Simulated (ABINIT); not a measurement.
# CdSe (Cadmoselite): G0W0 with and without spin-orbit coupling

Aim: spinor G0W0 for CdSe (Cadmoselite) beside the scalar-relativistic result.

Method: PBE and many-body steps on it, plane waves, in ABINIT 10.8.3.

The database entry behind the starting cell differs from later determinations by our own check (inner coordinate of an old entry), so it need not match the best structure at ambient conditions.

## Step 1: Set-up

Symmetry: P6_3mc, No. 186, hexagonal system. Conventional cell: a = 4.300 Å, b = 4.300 Å, c = 7.020 Å, α = 90.00°, β = 90.00°, γ = 120.00°. Cd has 4 Se at 2.61 to 2.70 Å nearest. Nearest to Se lie 4 Cd at 2.61 to 2.70 Å. Farther neighbours and most contacts between anions are not listed.

The cell and positions come from the Crystallography Open Database and are kept as given unless a step says otherwise.

## Step 2: Empty states on the mesh, 3×3×2 mesh, 97 bands

This step: ABINIT 10.8.3; DFT, PBE, plane waves, norm-conserving pseudopotentials.

The sums over transitions need many empty states on a uniform mesh; this step solves for them.

File run.abi:

```
acell 3*1.0 Angstrom
rprim 
  4.300000000016 -0.000000000004 0.000000000000
  -2.150000000005 3.723909236288 0.000000000000
  0.000000000000 0.000000000000 7.020000000000
ntypat 2
znucl 48 34
natom 4
typat 1 1 2 2
xred 
  0.333333333333 0.666666666667 0.000000000000
  0.666666666667 0.333333333333 0.500000000000
  0.333333333333 0.666666666667 0.385000000000
  0.666666666667 0.333333333333 0.885000000000
pp_dirpath "pseudos"
pseudos "Cd.upf, Se.upf"
ecut 48
ngkpt 3 3 2
nshiftk 1
shiftk 0 0 0
kptopt 1
chksymbreak 0
iscf -2
irdden 1
istwfk *1
nband 97
nbdbuf 8
tolwfr 1e-09
nstep 60
prtvol 0
indata_prefix "in"
outdata_prefix "out"
tmpdata_prefix "tmp"
```

Run with:

```
$ OMP_NUM_THREADS=1 mpirun -n 4 abinit run.abi > log
```

Numbers of over 12 decimals in the logs are rounded to 6 here.

The program printed:

```text
.Version 10.8.3 of ABINIT. v10.8.2 released Aug 2026.

 Symmetries : space group P6_3 m c (#186); Bravais hP (primitive hexag.)
[... echo of the input left out ...]
== DATASET  1 ==================================================================
-   mpi_nproc: 4, omp_nthreads: 1 (-1 if OMP is not activated)

--- !DatasetInfo
iteration_state: {dtset: 1, }
dimensions: {natom: 4, nkpt: 6, mband: 97, nsppol: 1, nspinor: 1, nspden: 1, mpw: 12066, }
cutoff_energies: {ecut:  48.0, pawecutdg:  -1.0, }
[...]
1.11605    1.12772    1.12772    1.12863    1.19345    1.19345    1.22179    1.24682
   1.28499    1.28499    1.29518    1.29518    1.31193    1.33043    1.33047    1.33263
   1.35000
 prteigrs : prtvol=0 or 1, do not print more k-points.

== END DATASET(S) ==============================================================
================================================================================

 -outvars: echo values of variables after computation  --------
            nband          97
             nkpt           6
          spgroup         186
 [... the other variables as echoed above ...]

 Calculation completed.
```

It took 57 s on 4 MPI ranks of Intel Xeon 6975P-C (Granite Rapids), shared host; peak memory 0.55 GiB; 3.8 min of CPU time.

Numbers from this step:

| Quantity | Value |
| --- | --- |
| gap | 0.6773 eV |
| k of the valence top | 0, 0, 0 |
| k of the conduction bottom | 0, 0, 0 |
| least direct gap | 0.6773 eV |
| k points computed | 6 |
| lowest point of the top converged band, above the valence top | 26.10 eV |

On this mesh the gap is 0.677 eV.

The density comes from a self-consistent run that is not shown.

## Step 3: Screening, 3×3×2 mesh, 89 bands, screening to 81.6 eV

The RPA dielectric matrix is built and inverted for each q.

This step: RPA screening on PBE, plane waves, norm-conserving pseudopotentials.

Edit run.abi of step 2 so:

```diff
@@ -22,10 +22,11 @@
 chksymbreak 0
-iscf -2
-irdden 1
 istwfk *1
-nband 97
-nbdbuf 8
-tolwfr 1e-09
-nstep 60
-prtvol 0
+occopt 1
+irdwfk 1
+optdriver 3
+nband 89
+ecuteps 3
+inclvkb 0
+awtr 1
+symchi 1
 indata_prefix "in"
```

The program printed:

```text
.Version 10.8.3 of ABINIT. v10.8.2 released Aug 2026.

 Symmetries : space group P6_3 m c (#186); Bravais hP (primitive hexag.)
[... echo of the input left out ...]
== DATASET  1 ==================================================================
-   mpi_nproc: 4, omp_nthreads: 1 (-1 if OMP is not activated)

--- !DatasetInfo
iteration_state: {dtset: 1, }
dimensions: {natom: 4, nkpt: 6, mband: 89, nsppol: 1, nspinor: 1, nspden: 1, mpw: 12066, }
cutoff_energies: {ecut:  48.0, pawecutdg:  -1.0, }
electrons: {nelect:   8.80000000E+01, charge:   0.00000000E+00, occopt:   1.00000000E+00, tsmear:   1.00000000E-02, }

 SCREENING: Calculation of the susceptibility and dielectric matrices

 Based on a program developped by R.W. Godby, V. Olevano, G. Onida, and L. Reining.
 Incorporated in ABINIT by V. Olevano, G.-M. Rignanese, and M. Torrent.
.Using double precision arithmetic ; gwpc =  8

[... cell and pseudopotentials left out ...]
--------------------------------------------------------------------------------

 ==== K-mesh for the wavefunctions ====
 Number of points in the irreducible wedge :     6
[... list of points left out ...]
 Together with 12 symmetry operations and time-reversal symmetry
 yields    18 points in the full Brillouin Zone.

 ==== Q-mesh for the screening function ====
 Number of points in the irreducible wedge :     6
[... list of points left out ...]
 Together with 12 symmetry operations and time-reversal symmetry
 yields    18 points in the full Brillouin Zone.

 setmesh: FFT mesh size selected  =    27x   27x   54
          total number of points  =        39366

 vcoul_init : cutoff-mode = AUXILIARY_FUNCTION
 q-points for optical limit:   1
     1)      0.000010    0.000020    0.000030

- screening: taking advantage of time-reversal symmetry
- Maximum band index for partially occupied states nbvw = 44
- Remaining bands to be divided among processors   nbcw = 45
- Number of bands treated by each node ~11

 Number of electrons calculated from density =   88.0000; Expected =   88.0000
 average of density, n =  0.116006
 r_s =    1.2720
 omega_plasma =   32.8546 [eV]

 calculating chi0 at frequencies [eV] :
  1    0.000000E+00    0.000000E+00
  2    0.000000E+00    3.285461E+01

--------------------------------------------------------------------------------
  q-point number  1        q = ( 0.000000, 0.000000, 0.000000) [r.l.u.]
--------------------------------------------------------------------------------
[... chi0 elements left out ...]
 For q-point:  0.000010 0.000020 0.000030
  dielectric constant =  58.2499
  dielectric constant without local fields =  61.3085

  Average fulfillment of the sum rule on Im[epsilon] for q-point    1 :     20.92  [%]
[... wings left out ...]
  q-point number  2        q = ( 0.333333, 0.000000, 0.000000) [r.l.u.]
--------------------------------------------------------------------------------
[... chi0 elements left out ...]
  Average fulfillment of the sum rule on Im[epsilon] for q-point    2 :     23.91  [%]

 [... 4 further q-points ...]
```

Run time: 18 s. Hardware: 4 MPI ranks; peak memory 1.7 GiB.

Numbers from this step:

```yaml
eps_infinity_with_local_fields_on_this_mesh_along_the_program_s_q_direction: 58.25
the_same_without_local_fields: 61.31
plasma_frequency: 32.85 eV
plane_waves_in_the_screening_matrix: 197
```

Local fields lower ε∞ by 5 %. On a Γ-centred mesh this coarse the value itself is usually too large, while a short band sum pulls it down.

## Step 4: Scalar-relativistic

The self-energy is evaluated for the states that the input lists, and the levels follow from it, in one-shot runs by the linearised quasiparticle equation.

This step: G0W0 on PBE, plane waves, norm-conserving pseudopotentials.

Edit run.abi of step 3 so:

```diff
@@ -25,8 +25,15 @@
 irdwfk 1
-optdriver 3
+optdriver 4
 nband 89
+gwcalctyp 0
+ecutsigx 48
+symsigma 1
+nkptgw 1
+kptgw 
+  0.0000000000 0.0000000000 0.0000000000
+bdgw 
+  43 46
 ecuteps 3
-inclvkb 0
-awtr 1
-symchi 1
+irdscr 1
+ppmodel 1
 indata_prefix "in"
```

The program printed:

```text
.Version 10.8.3 of ABINIT. v10.8.2 released Aug 2026.

 Symmetries : space group P6_3 m c (#186); Bravais hP (primitive hexag.)
[... echo of the input left out ...]
== DATASET  1 ==================================================================
-   mpi_nproc: 4, omp_nthreads: 1 (-1 if OMP is not activated)

--- !DatasetInfo
iteration_state: {dtset: 1, }
dimensions: {natom: 4, nkpt: 6, mband: 89, nsppol: 1, nspinor: 1, nspden: 1, mpw: 12066, }
cutoff_energies: {ecut:  48.0, pawecutdg:  -1.0, }
electrons: {nelect:   8.80000000E+01, charge:   0.00000000E+00, occopt:   1.00000000E+00, tsmear:   1.00000000E-02, }

 SIGMA: Calculation of the GW corrections

 Based on a program developped by R.W. Godby, V. Olevano, G. Onida, and L. Reining.
 Incorporated in ABINIT by V. Olevano, G.-M. Rignanese, and M. Torrent.
.Using double precision arithmetic ; gwpc =  8

[... cell and pseudopotentials left out ...]
--------------------------------------------------------------------------------

 ==== K-mesh for the wavefunctions ====
 Number of points in the irreducible wedge :     6
[... list of points left out ...]
 Together with 12 symmetry operations and time-reversal symmetry
 yields    18 points in the full Brillouin Zone.

 ==== Q-mesh for screening function ====
 Number of points in the irreducible wedge :     6
[... list of points left out ...]
 Together with 12 symmetry operations and time-reversal symmetry
 yields    18 points in the full Brillouin Zone.

 vcoul_init : cutoff-mode = AUXILIARY_FUNCTION
 q-points for optical limit:   1
     1)      0.000010    0.000020    0.000030
 setmesh: FFT mesh size selected  =    45x   45x   90
          total number of points  =       182250

 Number of electrons calculated from density =   88.0000; Expected =   88.0000
 average of density, n =  0.116006
 r_s =    1.2720
 omega_plasma =   32.8546 [eV]

 === KS Band Gaps ===
  >>>> For spin  1
   Minimum direct gap =   0.6773 [eV], located at k-point      :   0.0000  0.0000  0.0000
   Fundamental gap    =   0.6773 [eV], Top of valence bands at :   0.0000  0.0000  0.0000
                                       Bottom of conduction at :   0.0000  0.0000  0.0000
 SIGMA fundamental parameters:
 PLASMON POLE MODEL  1
 number of plane-waves for SigmaX                12065
 number of plane-waves for SigmaC and W            197
 number of plane-waves for wavefunctions         12065
 number of bands                                    89
 number of independent spin polarizations            1
 number of spinorial components                      1
 number of k-points in IBZ                           6
 number of q-points in IBZ                           6
 number of symmetry operations                      12
 number of k-points in BZ                           18
 number of q-points in BZ                           18
 number of frequencies for dSigma/dE                 9
 frequency step for dSigma/dE [eV]                0.25
 number of omega for Sigma on real axis              0
 max omega for Sigma on real axis  [eV]           0.00
 zcut for avoiding poles [eV]                     0.10

 EPSILON^-1 parameters (SCR file):
 dimension of the eps^-1 matrix on file            197
 dimension of the eps^-1 matrix used               197
 number of plane-waves for wavefunctions         12065
 number of bands                                    89
 number of q-points in IBZ                           6
 number of frequencies                               2
 number of real frequencies                          1
 number of imag frequencies                          1

 matrix elements of self-energy operator (all in [eV])

 Perturbative Calculation

--- !SelfEnergy_ee
iteration_state: {dtset: 1, }
kpoint     : [   0.000,    0.000,    0.000, ]
spin       : 1
KS_gap     :    0.677
QP_gap     :    1.223
Delta_QP_KS:    0.546
data: !SigmaeeData |
     Band     E0 <VxcDFT>   SigX SigC(E0)      Z dSigC/dE  Sig(E)    E-E0       E
       43   4.910 -16.037 -18.551   2.739   0.798  -0.253 -15.857   0.180   5.090
       44   4.910 -16.037 -18.551   2.739   0.798  -0.253 -15.857   0.180   5.090
       45   5.587 -11.851  -8.051  -2.914   0.819  -0.220 -11.125   0.726   6.313
       46   6.999 -11.502  -7.255  -3.184   0.819  -0.221 -10.631   0.871   7.870

== END DATASET(S) ==============================================================
================================================================================

 -outvars: echo values of variables after computation  --------
           etotal      0.0000000000E+00
            nband          89
             nkpt           6
          spgroup         186
 [... the other variables as echoed above ...]

 Calculation completed.
```

The job ended after 4.6 s (4 MPI ranks; peak memory 1.7 GiB; 18 s of CPU time).

This step gave:

| Item | Value |
| --- | --- |
| G0W0 gap on the points computed | 1.223 eV |
| starting gap on the mesh | 0.6773 eV |
| k of the valence top | 0, 0, 0 |
| k of the conduction bottom | 0, 0, 0 |
| Z at the valence top | 0.798 |
| Z at the conduction bottom | 0.819 |
| least direct G0W0 gap on the computed points | 1.223 eV |

The gap on the mesh goes from 0.68 eV to 1.22 eV, a correction of +0.55 eV.

## Step 5: Empty states on the mesh, 3×3×2 mesh, 194 bands

This step: DFT, PBE with spin-orbit coupling, plane waves, norm-conserving pseudopotentials.

Edit run.abi of step 4 so:

```diff
@@ -17,2 +17,3 @@
 ecut 48
+nspinor 2
 ngkpt 3 3 2
@@ -22,18 +23,10 @@
 chksymbreak 0
+iscf -2
+irdden 1
 istwfk *1
-occopt 1
-irdwfk 1
-optdriver 4
-nband 89
-gwcalctyp 0
-ecutsigx 48
-symsigma 1
-nkptgw 1
-kptgw 
-  0.0000000000 0.0000000000 0.0000000000
-bdgw 
-  43 46
-ecuteps 3
-irdscr 1
-ppmodel 1
+nband 194
+nbdbuf 16
+tolwfr 1e-09
+nstep 60
+prtvol 0
 indata_prefix "in"
```

The program printed:

```text
.Version 10.8.3 of ABINIT. v10.8.2 released Aug 2026.

 Symmetries : space group P6_3 m c (#186); Bravais hP (primitive hexag.)
[... echo of the input left out ...]
== DATASET  1 ==================================================================
-   mpi_nproc: 4, omp_nthreads: 1 (-1 if OMP is not activated)

--- !DatasetInfo
iteration_state: {dtset: 1, }
dimensions: {natom: 4, nkpt: 6, mband: 194, nsppol: 1, nspinor: 2, nspden: 1, mpw: 12066, }
cutoff_energies: {ecut:  48.0, pawecutdg:  -1.0, }
[...]
1.28436    1.28436    1.28589    1.28589    1.29283    1.29283    1.29743    1.29743
   1.31194    1.31194    1.32961    1.32962    1.33138    1.33140    1.33264    1.33267
   1.34959    1.35087
 prteigrs : prtvol=0 or 1, do not print more k-points.

== END DATASET(S) ==============================================================
================================================================================

 -outvars: echo values of variables after computation  --------
            nband         194
             nkpt           6
          spgroup         186
 [... the other variables as echoed above ...]

 Calculation completed.
```

Elapsed: 8.3 min, on 4 MPI ranks; peak memory 0.89 GiB.

This step gave:

* gap: 0.5625 eV
* k of the valence top: 0, 0, 0
* k of the conduction bottom: 0, 0, 0
* least direct gap: 0.5625 eV
* k points computed: 6
* lowest point of the top converged band, above the valence top: 26.02 eV

On this mesh the gap is 0.562 eV.

The density comes from a self-consistent run that is not shown, made with spin-orbit coupling and fully relativistic files.

## Step 6: Screening, 3×3×2 mesh, 178 bands, screening to 81.6 eV

This step: RPA screening on PBE with spin-orbit coupling, plane waves, norm-conserving pseudopotentials.

Edit run.abi of step 5 so:

```diff
@@ -23,10 +23,11 @@
 chksymbreak 0
-iscf -2
-irdden 1
 istwfk *1
-nband 194
-nbdbuf 16
-tolwfr 1e-09
-nstep 60
-prtvol 0
+occopt 1
+irdwfk 1
+optdriver 3
+nband 178
+ecuteps 3
+inclvkb 0
+awtr 1
+symchi 1
 indata_prefix "in"
```

The program printed:

```text
.Version 10.8.3 of ABINIT. v10.8.2 released Aug 2026.

 Symmetries : space group P6_3 m c (#186); Bravais hP (primitive hexag.)
[... echo of the input left out ...]
== DATASET  1 ==================================================================
-   mpi_nproc: 4, omp_nthreads: 1 (-1 if OMP is not activated)

--- !DatasetInfo
iteration_state: {dtset: 1, }
dimensions: {natom: 4, nkpt: 6, mband: 178, nsppol: 1, nspinor: 2, nspden: 1, mpw: 12066, }
cutoff_energies: {ecut:  48.0, pawecutdg:  -1.0, }
electrons: {nelect:   8.80000000E+01, charge:   0.00000000E+00, occopt:   1.00000000E+00, tsmear:   1.00000000E-02, }

 SCREENING: Calculation of the susceptibility and dielectric matrices

 Based on a program developped by R.W. Godby, V. Olevano, G. Onida, and L. Reining.
 Incorporated in ABINIT by V. Olevano, G.-M. Rignanese, and M. Torrent.
.Using double precision arithmetic ; gwpc =  8

[... cell and pseudopotentials left out ...]
--------------------------------------------------------------------------------

 ==== K-mesh for the wavefunctions ====
 Number of points in the irreducible wedge :     6
[... list of points left out ...]
 Together with 12 symmetry operations and time-reversal symmetry
 yields    18 points in the full Brillouin Zone.

 ==== Q-mesh for the screening function ====
 Number of points in the irreducible wedge :     6
[... list of points left out ...]
 Together with 12 symmetry operations and time-reversal symmetry
 yields    18 points in the full Brillouin Zone.

 setmesh: FFT mesh size selected  =    27x   27x   54
          total number of points  =        39366

 vcoul_init : cutoff-mode = AUXILIARY_FUNCTION
 q-points for optical limit:   1
     1)      0.000010    0.000020    0.000030

- screening: taking advantage of time-reversal symmetry
- Maximum band index for partially occupied states nbvw = 88
- Remaining bands to be divided among processors   nbcw = 90
- Number of bands treated by each node ~22

 Number of electrons calculated from density =   88.0000; Expected =   88.0000
 average of density, n =  0.116006
 r_s =    1.2720
 omega_plasma =   32.8546 [eV]

 calculating chi0 at frequencies [eV] :
  1    0.000000E+00    0.000000E+00
  2    0.000000E+00    3.285461E+01

--------------------------------------------------------------------------------
  q-point number  1        q = ( 0.000000, 0.000000, 0.000000) [r.l.u.]
--------------------------------------------------------------------------------
[... chi0 elements left out ...]
 For q-point:  0.000010 0.000020 0.000030
  dielectric constant =  73.7296
  dielectric constant without local fields =  77.4322

  Average fulfillment of the sum rule on Im[epsilon] for q-point    1 :     20.94  [%]
[... wings left out ...]
  q-point number  2        q = ( 0.333333, 0.000000, 0.000000) [r.l.u.]
--------------------------------------------------------------------------------
[... chi0 elements left out ...]
  Average fulfillment of the sum rule on Im[epsilon] for q-point    2 :     23.94  [%]

 [... 4 further q-points ...]
```

Elapsed: 2.7 min, on 4 MPI ranks; peak memory 4.5 GiB.

Numbers from this step:

```yaml
eps_infinity_with_local_fields_on_this_mesh_along_the_program_s_q_direction: 73.73
the_same_without_local_fields: 77.43
plasma_frequency: 32.85 eV
plane_waves_in_the_screening_matrix: 197
```

(Part 1 of 2 ends here.)

[Paths, hosts, dates, memory and timing lines, banners, echoed tables and standing remarks are left out of the program output.]

[Logs are printed without paths, hosts, clocks, repeated set-up lines and the standing remarks that a program may print on its own settings, such as how far it seeks lower states.]

[Runs of the session that timed out or met a known fault of the program may be left out.]

[Hosts, paths, dates, database ids (printed as entryN), source tags and the programs' standing remarks are cut or masked in the printed files.]

[G0W0 gaps are taken among the corrected bands and points alone; a level outside them can change the order at an edge.]

[Where the unnamed code stands beside ABINIT at settings called matched, ABINIT's density can come from a denser mesh and the files from another edition; pairs whose starting gaps differed by over 0.03 eV were left out, so agreement reads better than it is.]
